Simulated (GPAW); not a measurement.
# Collinear magnetic orders of FeCO3 (Siderite) with GPAW

Does FeCO3 (Siderite) prefer parallel or opposed moments, or none?

Method: PBE with U = 4.5 eV on Fe d; plane waves with GPAW's PAW setups, scalar-relativistic, in GPAW 26.7.0.

### 1. The starting structure

It takes space group R-3c (No. 167, trigonal). The conventional cell has a = 4.689 Å, b = 4.689 Å, c = 15.373 Å, α = 90.00°, β = 90.00°, γ = 120.00°. Nearest to Fe lie 6 O at 2.14 Å. Nearest to C lie 3 O at 1.29 Å. O has 1 C at 1.29 Å and 2 Fe at 2.14 Å nearest. Farther neighbours and most contacts between anions are not listed.

As a file:

```cif
data_structure
_symmetry_space_group_name_H-M 'R-3c:H'
_symmetry_Int_Tables_number 167
_cell_length_a 4.6887
_cell_length_b 4.6887
_cell_length_c 15.3730
_cell_angle_alpha 90.000
_cell_angle_beta 90.000
_cell_angle_gamma 120.000
_cell_volume 292.68
loop_
_atom_site_label
_atom_site_type_symbol
_atom_site_symmetry_multiplicity
_atom_site_Wyckoff_symbol
_atom_site_fract_x
_atom_site_fract_y
_atom_site_fract_z
_atom_site_occupancy
Fe1 Fe 6 b 0.00000 0.00000 0.00000 1
C1 C 6 a 0.00000 0.00000 0.25000 1
O1 O 18 e 0.27430 0.00000 0.25000 1
```

### 2. Start 1: ferro ++

Parallel moments need no larger cell; this start tests for a ferromagnetic state only. A Hubbard U of customary size acts on the open shell; it was not fitted to this crystal.

File order1.py:

```python
import json
import numpy as np
from ase import Atoms
from ase.parallel import paropen, parprint
from gpaw import GPAW

atoms = Atoms(['Fe', 'Fe', 'C', 'C', 'O', 'O', 'O', 'O', 'O', 'O'],
    cell=[[2.34435, 1.3535111, 5.12433333],
         [-2.34435, 1.3535111, 5.12433333],
         [0.0, -2.70702221, 5.12433333]],
    scaled_positions=[[0.0, 0.0, 0.0],
         [0.5, 0.5, 0.5],
         [0.25, 0.25, 0.25],
         [0.75, 0.75, 0.75],
         [0.5243, 0.9757, 0.25],
         [0.25, 0.5243, 0.9757],
         [0.9757, 0.25, 0.5243],
         [0.4757, 0.0243, 0.75],
         [0.75, 0.4757, 0.0243],
         [0.0243, 0.75, 0.4757]],
    pbc=True,
    magmoms=[4.0, 4.0, 0.0, 0.0, 0.0, 0.0, 0.0, 0.0, 0.0, 0.0])
atoms.calc = GPAW(mode={'name': 'pw', 'ecut': 700},
    xc='PBE',
    kpts={'size': (6, 6, 6), 'gamma': True},
    occupations={'name': 'fermi-dirac', 'width': 0.05},
    convergence={'density': 1e-05, 'energy': 1e-05},
    maxiter=200,
    setups={'Fe': ':d,4.5'},
    symmetry={'tolerance': 1e-4},
    txt='order1.txt')
e = atoms.get_potential_energy(force_consistent=True)
res = {'free_energy': e, 'energy_sigma0': atoms.get_potential_energy(), 'fermi_energy': atoms.calc.get_fermi_level()}
res['moments'] = atoms.get_magnetic_moments().tolist()
res['total'] = atoms.get_magnetic_moment()
parprint('site moments (muB):', np.round(res['moments'], 3))
parprint(f"total moment: {res['total']:.3f} muB")
parprint(f'free energy: {e:.6f} eV')
atoms.calc.write('order1.gpw')
with paropen('results.json', 'w') as f:
    json.dump(res, f)
```

Launch:

```bash
> OMP_NUM_THREADS=1 mpirun -n 4 gpaw python order1.py > order1.log
```

Numbers of over 12 decimals in the logs are rounded to 6 here.

What it wrote:

```text
site moments (muB): [3.668 3.668 0.01  0.01  0.043 0.043 0.043 0.043 0.043 0.043]
total moment: 8.000 muB
free energy: -76.941052 eV

--- order1.txt ---
Input parameters:
  mode=PW(ecut=700),
  convergence={'density': 1e-05, 'energy': 1e-05},
  kpts=MonkhorstPack(size=(6, 6, 6), gamma=True),
  maxiter=200,
  occupations=Occupations(name='fermi-dirac', width=0.05),
  setups={'Fe': ':d,4.5'},
  symmetry=Symmetry(tolerance=0.0001),
  xc=XC(name='PBE')

Diagonalizing LCAO Hamiltonian
Converting LCAO to pw mode

            C

          O     O
          O
            Fe
              O
        O     O

            C

            Fe

Atoms  # Å, Bohr magnetons
|   | symbol |         x |         y |         z |    initial magnetic moments |
|---|--------|-----------|-----------|-----------|-----------------------------|
| 0 |     Fe |  0.000000 |  0.000000 |  0.000000 | ( 0.0000,  0.0000,  4.0000) |
| 1 |     Fe |  0.000000 | -0.000000 |  7.686500 | ( 0.0000,  0.0000,  4.0000) |
| 2 |      C |  0.000000 | -0.000000 |  3.843250 | ( 0.0000,  0.0000,  0.0000) |
| 3 |      C | -0.000000 | -0.000000 | 11.529750 | ( 0.0000,  0.0000,  0.0000) |
| 4 |      O | -1.058240 |  1.353511 |  8.967583 | ( 0.0000,  0.0000,  0.0000) |
| 5 |      O | -0.643055 | -1.593218 |  8.967583 | ( 0.0000,  0.0000,  0.0000) |
| 6 |      O |  1.701295 |  0.239707 |  8.967583 | ( 0.0000,  0.0000,  0.0000) |
| 7 |      O |  1.058240 | -1.353511 |  6.405417 | ( 0.0000,  0.0000,  0.0000) |
| 8 |      O |  0.643055 |  1.593218 |  6.405417 | ( 0.0000,  0.0000,  0.0000) |
| 9 |      O | -1.701295 | -0.239707 |  6.405417 | ( 0.0000,  0.0000,  0.0000) |

Unit cell  # Å
| periodic |         x |         y |        z |  lengths |    angles |
|----------|-----------|-----------|----------|----------|-----------|
|      yes |  2.344350 |  1.353511 | 5.124333 | 5.795409 | 47.721915 |
|      yes | -2.344350 |  1.353511 | 5.124333 | 5.795409 | 47.721915 |
|      yes |  0.000000 | -2.707022 | 5.124333 | 5.795409 | 47.721915 |

Number of symmetries: 6

BZ-sampling:
  Number of BZ points: 216
  Number of IBZ points: 40

  Monkhorst-Pack size: [6, 6, 6]
  Monkhorst-Pack shift: [0.083333, 0.083333, 0.083333]

K-points  # in reciprocal-cell coordinates
|     |                                coordinates |     weight |
|-----|--------------------------------------------|------------|
|   0 | (  0.00000000,   0.00000000,   0.00000000) | 0.00462963 |
|   1 | (  0.16666667,   0.00000000,  -0.16666667) | 0.02777778 |
|   2 | (  0.16666667,   0.00000000,   0.00000000) | 0.02777778 |
|   3 | (  0.16666667,   0.16666667,  -0.16666667) | 0.02777778 |
|   4 | (  0.16666667,   0.16666667,   0.00000000) | 0.02777778 |
|   5 | (  0.16666667,   0.16666667,   0.16666667) | 0.00925926 |
|   6 | (  0.33333333,  -0.16666667,  -0.33333333) | 0.02777778 |
|   7 | (  0.33333333,  -0.16666667,  -0.16666667) | 0.02777778 |
|   8 | (  0.33333333,  -0.16666667,   0.00000000) | 0.02777778 |
|   9 | (  0.33333333,  -0.16666667,   0.16666667) | 0.02777778 |
| ... |                                            |            |
|  39 | (  0.50000000,   0.50000000,   0.50000000) | 0.00462963 |

Plane wave coefficients: 4118
Cutoff: 700.0 eV

Spin-components: 2 (collinear spins)
Bands:           45
Projectors:      52
Spin-degeneracy: 1
Datatype:        complex128

Parallelization:
  kpt:    4
  domain: 1
  band:   1

Density:
  Valence electrons: 60.0
  Components: 2
  Grid points: [36 36 36]
  Charge: 0.0  # |e|

Potential:
  Grid points: [36 36 36]

species:
  Fe:
    name:    Iron
    Z:       26.0
    valence: 8
    core:    18
    charge:  0.0  # [|e|]
    Hubbard: {U: 4.5,  # eV
              l: 2,
              scale: True}
    compensation charges:
      type: gauss
      rc: 0.33  # [Å]
      lmax: 2
    cutoffs:
      filter: 2.06  # [Å]
      core: 2.67  # [Å]
    projectors
    | kind |    occ | energy [eV] | rcut [Å] |
    |------|--------|-------------|----------|
    |   4s |  2.000 |      -5.291 |    1.164 |
    |   4p |  0.000 |      -1.326 |    1.058 |
    |   3d |  6.000 |      -7.505 |    1.058 |
    |    s |        |      21.920 |    1.164 |
    |    p |        |      25.885 |    1.058 |
    |    d |        |      19.706 |    1.058 |

    Using partial waves for Fe as LCAO basis

  C:
    name:    Carbon
    Z:       6.0
    valence: 4
    core:    2
    charge:  0.0  # [|e|]
    compensation charges:
      type: gauss
      rc: 0.20  # [Å]
      lmax: 2
    cutoffs:
      filter: 1.14  # [Å]
      core: 1.14  # [Å]
    projectors
    | kind |    occ | energy [eV] | rcut [Å] |
    |------|--------|-------------|----------|
    |   2s |  2.000 |     -13.751 |    0.635 |
    |   2p |  2.000 |      -5.284 |    0.635 |
    |    s |        |      13.461 |    0.635 |
    |    p |        |      21.927 |    0.635 |
    |    d |        |       0.000 |    0.635 |

    Using partial waves for C as LCAO basis

  O:
    name:    Oxygen
    Z:       8.0
    valence: 6
    core:    2
    charge:  0.0  # [|e|]
    compensation charges:
      type: gauss
      rc: 0.21  # [Å]
      lmax: 2
    cutoffs:
      filter: 1.17  # [Å]
      core: 0.83  # [Å]
    projectors
    | kind |    occ | energy [eV] | rcut [Å] |
    |------|--------|-------------|----------|
    |   2s |  2.000 |     -23.961 |    0.688 |
    |   2p |  4.000 |      -9.029 |    0.598 |
    |    s |        |       3.251 |    0.688 |
    |    p |        |      18.182 |    0.598 |
    |    d |        |       0.000 |    0.619 |

    Using partial waves for O as LCAO basis

Reference energy: -83539.279238  # eV

eigensolver:
  PPCG
  Converge bands: occupied
  niter=2

density mixing:
  MSR1-Mixer
  Pratt-step length: 0.05
  Maximum mixing coefficient: 0.75
  Old densities: 10
  SVD Regularization: 0.005
  Good broyden scale: 1.0
  Trust region scale: 1.0
  Backstep threshold: 4.0
  History deletion threshold: 6.0
  Fourier metric: weight=20.0, sigma=0.015

occupation numbers:
  Fermi-Dirac:
    width: 0.0500  # eV

poisson solver:
  ecut: 5600.0  # eV

xc functional:
  name: PBE with 2 nearest neighbor stencil

convergence criteria:
- Maximum integral of absolute [dens]ity change: 1e-05 electrons / valence electron
- Maximum [total energy] change in last 3 cyles: 1e-05 eV / valence electron
- Maximum integral of absolute [eigenst]ate change: 4e-08 eV^2 / valence electron
maximum number of iterations: 200

SCF iterations
|iter     |      energy | eigst |  dens |  magmom |
|---------|-------------|-------|-------|---------|
|iter:   1|       0s |  -80.719203 | +0.47 |       |  +8.0034|
|iter:   2|       6s |  -79.556452 | -1.36 | -0.80 |  +8.0033|
|iter:   3|      13s |  -76.775797 | -0.37 | -0.84 |  +8.0015|
|iter:   4|      19s |  -76.789835 | -1.29 | -1.29 |  +8.0008|
|iter:   5|      26s |  -78.584078 | -1.56 | -1.42 |  +8.0005|
|iter:   6|      32s |  -76.845106 | -1.90 | -1.08 |  +8.0005|
|iter:   7|      39s |  -77.656721 | -1.95 | -1.32 |  +8.0004|
|iter:   8|      45s |  -76.914101 | -2.38 | -1.12 |  +8.0001|
|iter:   9|      51s |  -76.989010 | -2.62 | -1.43 |  +8.0000|
|iter:  10|      58s |  -77.008132 | -2.73 | -1.34 |  +8.0000|
[... 13 iterations left out ...]
|iter:  24|     146s |  -76.906660 | -5.09 | -2.87 |  +8.0000|
|iter:  25|     153s |  -76.908390 | -5.06 | -3.72 |  +8.0000|
|iter:  26|     159s |  -76.908925 | -5.73 | -3.52 |  +8.0000|
|iter:  27|     165s |  -76.909249 | -6.21 | -4.06 |  +8.0000|
|iter:  28|     172s |  -76.909525 | -6.28 | -4.22 |  +8.0000|
|iter:  29|     178s |  -76.909536c| -7.47c| -4.31 |  +8.0000|
|iter:  30|     183s |  -76.909558c| -7.57c| -4.81 |  +8.0000|
|iter:  31|     189s |  -76.909560c| -7.52c| -4.59 |  +8.0000|
|iter:  32|     194s |  -76.909548c| -7.85c| -4.48 |  +8.0000|
|iter:  33|     197s |  -76.909551c| -7.73c| -5.10c|  +8.0000|

Converged in 33 steps
Energy contributions relative to reference atoms: (reference = -83539.279238)

Energy contributions:
  Kinetic:         139.805026
  Coulomb:        -129.490695
  Zero:              1.171907
  External:          0.000000
  Xc:              -88.364289
  Entropy:          -0.063001
  Spinorbit:         0.000000
  ----------------------------
  Free energy:     -76.941052
  Extrapolated:    -76.909551

dipole moment: (0.000000, 0.000000, -36.542932)  # |e|*Ang

Total magnetic moment: (0.000000, 0.000000, 8.000000)

Local magnetic moments
|        x |        y |        z |
|----------|----------|----------|
| 0.000000 | 0.000000 | 3.667901 |  # Fe   0
| 0.000000 | 0.000000 | 3.667947 |  # Fe   1
| 0.000000 | 0.000000 | 0.009986 |  # C    2
| 0.000000 | 0.000000 | 0.009986 |  # C    3
| 0.000000 | 0.000000 | 0.042970 |  # O    4
| 0.000000 | 0.000000 | 0.042970 |  # O    5
| 0.000000 | 0.000000 | 0.042970 |  # O    6
| 0.000000 | 0.000000 | 0.042970 |  # O    7
| 0.000000 | 0.000000 | 0.042970 |  # O    8
| 0.000000 | 0.000000 | 0.042970 |  # O    9

Fermi level: 7.101
Eigenvalues  # (at kpt = [0.000, 0.000, 0.000])
| band index |      eig [eV] | occ [0-1] |      eig [eV] | occ [0-1] |
|------------|---------------|-----------|---------------|-----------|
|          0 |       -18.212 |     1.000 |       -18.133 |     1.000 |
|        ... |               |           |               |           |
|         22 |         1.829 |     1.000 |         3.308 |     1.000 |
|         23 |         1.829 |     1.000 |         3.308 |     1.000 |
|         24 |         2.230 |     1.000 |         6.980 |     0.919 |
|         25 |         2.230 |     1.000 |         6.983 |     0.915 |
|         26 |         2.519 |     1.000 |         7.219 |     0.087 |
|         27 |         2.827 |     1.000 |         7.220 |     0.086 |
|         28 |         2.919 |     1.000 |         8.991 |     0.000 |
|         29 |         2.919 |     1.000 |         9.351 |     0.000 |
|         30 |         3.197 |     1.000 |         9.380 |     0.000 |
|         31 |         3.198 |     1.000 |         9.931 |     0.000 |
|         32 |         4.395 |     1.000 |        10.479 |     0.000 |
|         33 |         4.395 |     1.000 |        10.483 |     0.000 |
|         34 |         9.257 |     0.000 |        10.636 |     0.000 |
|         35 |         9.297 |     0.000 |        11.062 |     0.000 |
|         36 |         9.512 |     0.000 |        11.066 |     0.000 |
|         37 |        14.023 |     0.000 |        14.373 |     0.000 |
|        ... |               |           |               |           |
|         44 |        16.909 |     0.000 |        17.473 |     0.000 |

No gap
No difference between direct/indirect transitions
```

Elapsed: 3.6 min, on 4 MPI ranks of Intel Xeon Platinum 8488C (Sapphire Rapids), shared host; peak memory 1.5 GiB.

Spin moment in the augmentation sphere by atom:

```tsv
atom	spin moment in the augmentation sphere (μB)
Fe1	3.67
Fe2	3.67
C3	0.01
C4	0.01
O5	0.04
O6	0.04
O7	0.04
O8	0.04
O9	0.04
O10	0.04
```

This step gave:

| Property | Result |
| --- | --- |
| magnetization | 8 μB |
| final state | ferromagnetic |

After 33 cycles the largest moment stands at 3.67 μB.

(Part 1 of 2 ends here.)

[Logs and program files are shortened in this print: banners, set-up blocks, solver, clock and traceback lines can be left out without a mark of their own.]

[Logs are printed without paths, hosts, clocks, repeated set-up lines and the standing remarks that a program may print on its own settings, such as how far it seeks lower states.]

[Hosts, paths, dates, database ids (printed as entryN), source tags and the programs' standing remarks are cut or masked in the printed files.]

[Where a cell is said to come from a database of computed structures, the database is the Materials Project.]
